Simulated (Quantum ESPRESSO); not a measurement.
**How a distortion at fixed volume moves the moments of Fe4N**

Aim: follow moments and order energies of Fe4N with a distortion at fixed volume.

Method: LDA; plane waves with GBRV 1.5 LDA potentials, no spin-orbit coupling, in Quantum ESPRESSO 7.5.

Most raw output is cut from this account.

### 1. The starting structure

Symmetry: Pm-3m, No. 221, cubic system. The conventional cell has a = 3.674 Å, b = 3.674 Å, c = 3.674 Å, α = 90.00°, β = 90.00°, γ = 90.00°. Nearest to Fe lie 2 N at 1.84 Å. Nearest to Fe lie 12 Fe at 2.60 Å. Nearest to N lie 6 Fe at 1.84 Å. Farther neighbours and most contacts between anions are not listed.

As a file:

```cif
data_structure
_symmetry_space_group_name_H-M 'Pm-3m'
_symmetry_Int_Tables_number 221
_cell_length_a 3.6737
_cell_length_b 3.6737
_cell_length_c 3.6737
_cell_angle_alpha 90.000
_cell_angle_beta 90.000
_cell_angle_gamma 90.000
_cell_volume 49.58
loop_
_atom_site_label
_atom_site_type_symbol
_atom_site_symmetry_multiplicity
_atom_site_Wyckoff_symbol
_atom_site_fract_x
_atom_site_fract_y
_atom_site_fract_z
_atom_site_occupancy
Fe1 Fe 3 c 0.00000 0.50000 0.50000 1
Fe2 Fe 1 a 0.00000 0.00000 0.00000 1
N1 N 1 b 0.50000 0.50000 0.50000 1
```

The cell comes from Materials Project 2023-11-01, a database of computed structures, and need not be the stable phase.

### 2. Factor along z 0.92, ferro ++++

Lengths along Cartesian z scale by the factor and those normal to it by its inverse root. Atoms keep their fractional places. Seeded atoms are those given a starting moment.

The input, pw.in:

```
&CONTROL
  calculation = 'scf'
  prefix = 'pwscf'
  outdir = './tmp'
  pseudo_dir = './pseudo'
  disk_io = 'nowf'
  tprnfor = .true.
  tstress = .true.
/
&SYSTEM
  ibrav = 0
  nat = 5
  ntyp = 2
  ecutwfc = 40
  ecutrho = 280
  nbnd = 51
  occupations = 'smearing'
  smearing = 'fd'
  degauss = 0.00367493
  nspin = 2
  starting_magnetization(1) = 0.175
  starting_magnetization(2) = 0
/
&ELECTRONS
  conv_thr = 1d-08
  electron_maxstep = 150
  mixing_beta = 0.3
/
ATOMIC_SPECIES
Fe     55.8450 fe_lda_v1.5.uspp.F.UPF
N      14.0070 n_lda_v1.2.uspp.F.UPF
CELL_PARAMETERS angstrom
   3.8300688652    0.0000000000    0.0000000000
   0.0000000000    3.8300688652    0.0000000000
   0.0000000000    0.0000000000    3.3797791600
ATOMIC_POSITIONS crystal
Fe      0.0000000000    0.5000000000    0.5000000000
Fe      0.5000000000    0.5000000000    0.0000000000
Fe      0.5000000000    0.0000000000    0.5000000000
Fe      0.0000000000    0.0000000000    0.0000000000
N       0.5000000000    0.5000000000    0.5000000000
K_POINTS automatic
8 8 8 0 0 0
```

Run with:

```
$ OMP_NUM_THREADS=1 mpirun -n 2 pw.x -nk 2 -in pw.in > pw.out
```

The job ended after 86 s (2 MPI ranks of AMD EPYC 7R13 (Zen 3), shared host; peak memory 0.4 GiB).

Spin moment in the atom's sphere by atom:

```csv
atom,spin moment in the atom's sphere (μB)
Fe1,1.80
Fe2,0.79
Fe3,1.80
Fe4,2.49
N5,-0.01
```

Read from the output:

```yaml
smearing_term_ts: 0.03903 eV
pressure: 2.913 GPa
magnetization: 7.905 μB
absolute_magnetization: 8.135 μB
final_state: ferromagnetic
```

### 3. Factor along z 0.92, antiferro ++--

The input, pw.in:

```
&CONTROL
  calculation = 'scf'
  prefix = 'pwscf'
  outdir = './tmp'
  pseudo_dir = './pseudo'
  disk_io = 'nowf'
  tprnfor = .true.
  tstress = .true.
/
&SYSTEM
  ibrav = 0
  nat = 5
  ntyp = 3
  ecutwfc = 40
  ecutrho = 280
  nbnd = 45
  occupations = 'smearing'
  smearing = 'fd'
  degauss = 0.00367493
  nspin = 2
  starting_magnetization(1) = 0.175
  starting_magnetization(2) = -0.175
  starting_magnetization(3) = 0
/
&ELECTRONS
  conv_thr = 1d-08
  electron_maxstep = 150
  mixing_beta = 0.3
/
ATOMIC_SPECIES
Fe1    55.8450 fe_lda_v1.5.uspp.F.UPF
Fe2    55.8450 fe_lda_v1.5.uspp.F.UPF
N      14.0070 n_lda_v1.2.uspp.F.UPF
CELL_PARAMETERS angstrom
   3.8300688652    0.0000000000    0.0000000000
   0.0000000000    3.8300688652    0.0000000000
   0.0000000000    0.0000000000    3.3797791600
ATOMIC_POSITIONS crystal
Fe1     0.0000000000    0.5000000000    0.5000000000
Fe1     0.5000000000    0.5000000000    0.0000000000
Fe2     0.5000000000    0.0000000000    0.5000000000
Fe2     0.0000000000    0.0000000000    0.0000000000
N       0.5000000000    0.5000000000    0.5000000000
K_POINTS automatic
8 8 8 0 0 0
```

Run time: 8.1 min. Hardware: 2 MPI ranks; peak memory 0.49 GiB.

Residual by cycle:

cycle, log10 residual and a bar from the least value:
```
        1        2.1 ##############################
        8       -0.1 ##########
       16       -0.3 ########
       23       -1.1 
       30       -0.2 #########
       37       -0.9 ##
       45       -0.6 #####
       52       -0.6 #####
       59        0.1 ###########
       66        0.2 ############
       74       -0.7 ####
       81       -0.1 ##########
```

The run was cut off at its time limit.

After 81 cycles the residual stands at 0.79.

### 4. Factor along z 0.92, no spin polarisation

The input, pw.in:

```
&CONTROL
  calculation = 'scf'
  prefix = 'pwscf'
  outdir = './tmp'
  pseudo_dir = './pseudo'
  disk_io = 'nowf'
  tprnfor = .true.
  tstress = .true.
/
&SYSTEM
  ibrav = 0
  nat = 5
  ntyp = 2
  ecutwfc = 40
  ecutrho = 280
  nbnd = 45
  occupations = 'smearing'
  smearing = 'fd'
  degauss = 0.00367493
/
&ELECTRONS
  conv_thr = 1d-08
  electron_maxstep = 150
  mixing_beta = 0.3
/
ATOMIC_SPECIES
Fe     55.8450 fe_lda_v1.5.uspp.F.UPF
N      14.0070 n_lda_v1.2.uspp.F.UPF
CELL_PARAMETERS angstrom
   3.8300688652    0.0000000000    0.0000000000
   0.0000000000    3.8300688652    0.0000000000
   0.0000000000    0.0000000000    3.3797791600
ATOMIC_POSITIONS crystal
Fe      0.0000000000    0.5000000000    0.5000000000
Fe      0.5000000000    0.5000000000    0.0000000000
Fe      0.5000000000    0.0000000000    0.5000000000
Fe      0.0000000000    0.0000000000    0.0000000000
N       0.5000000000    0.5000000000    0.5000000000
K_POINTS automatic
8 8 8 0 0 0
```

Run time: 32 s. Hardware: 2 MPI ranks; peak memory 0.3 GiB; 64 s of CPU time.

This step gave:

| Item | Value |
| --- | --- |
| smearing term TS | 0.09704 eV |
| pressure | -13.65 GPa |
| final state | non-magnetic (no spin polarisation) |

### 5. Factor along z 1.04, no spin polarisation

pw.in: that of step 4 with these lines changed.

```diff
@@ -29,5 +29,5 @@
 CELL_PARAMETERS angstrom
-   3.8300688652    0.0000000000    0.0000000000
-   0.0000000000    3.8300688652    0.0000000000
-   0.0000000000    0.0000000000    3.3797791600
+   3.6023327526    0.0000000000    0.0000000000
+   0.0000000000    3.6023327526    0.0000000000
+   0.0000000000    0.0000000000    3.8206199200
 ATOMIC_POSITIONS crystal
```

Run time: 62 s. Hardware: 2 MPI ranks; peak memory 0.24 GiB; 2 min of CPU time.

This step gave:

* smearing term TS: 0.09075 eV
* pressure: -18.51 GPa
* final state: non-magnetic (no spin polarisation)

### 6. Trends

The runs not shown differ from these in the moved quantity alone.

States, by row:

```csv
tetragonal,ferro ++++,antiferro ++--,no spin polarisation
0.92,ferromagnetic,-,non-magnetic
0.96,ferromagnetic,-,non-magnetic
1,ferromagnetic,ferromagnetic,non-magnetic
1.04,ferromagnetic,-,non-magnetic
1.08,ferromagnetic,-,-
```

Table of largest site moment by tetragonal:

```csv
tetragonal (factor),ferro ++++ (μB),antiferro ++-- (μB)
0.9200,2.49,-
0.9600,2.57,-
1.0000,2.63,2.63
1.0400,2.61,-
1.0800,2.57,-
```

Table of energy less that of the parallel start by tetragonal; values in meV a seeded atom:

```csv
tetragonal (factor),antiferro ++--,no spin polarisation
0.9200,-,273
0.9600,-,231
1.0000,-1.1e-5,218
1.0400,-,227
1.0800,-,-
```

Table of energy over the lowest by tetragonal; values in meV an atom:

```csv
tetragonal (factor),ferro ++++,antiferro ++--,no spin polarisation
0.9200,79.5,-,298
0.9600,17.5,-,202
1.0000,0,0,174
1.0400,15.4,-,197
1.0800,63.4,-,-
```

### 7. Outcome

* moment, parallel start: 2.49 to 2.63 μB
* states met from these starts: ferromagnetic

In words: The moment of the parallel start goes from 2.49 μB at 0.92 to 2.57 μB at 1.08, by way of 2.63 μB. The net moment of the cell goes from 7.91 to 7.21 μB. The radius of the spheres follows the nearest distance, so part of the change of the site moments is the spheres'. Some or all runs of the second start lost their moments or typed signs, and their energies are those of the state reached. The largest moment of the start antiferro ++-- lies between 2.63 and 2.63 μB. Dashes mark runs that did not finish or were not started for lack of time. No Hubbard term acts here. In such compounds local and semilocal functionals without one often delocalise the d electrons, and can shrink or lose moments and miss the size, sign and order of the couplings.

[Logs and program files are shortened in this print: banners, set-up blocks, solver, clock and traceback lines can be left out without a mark of their own.]

[Logs are printed without paths, hosts, clocks, repeated set-up lines and the standing remarks that a program may print on its own settings, such as how far it seeks lower states.]

[Hosts, paths, dates, database ids (printed as entryN), source tags and the programs' standing remarks are cut or masked in the printed files.]

[Where a cell is said to come from a database of computed structures, the database is the Materials Project.]
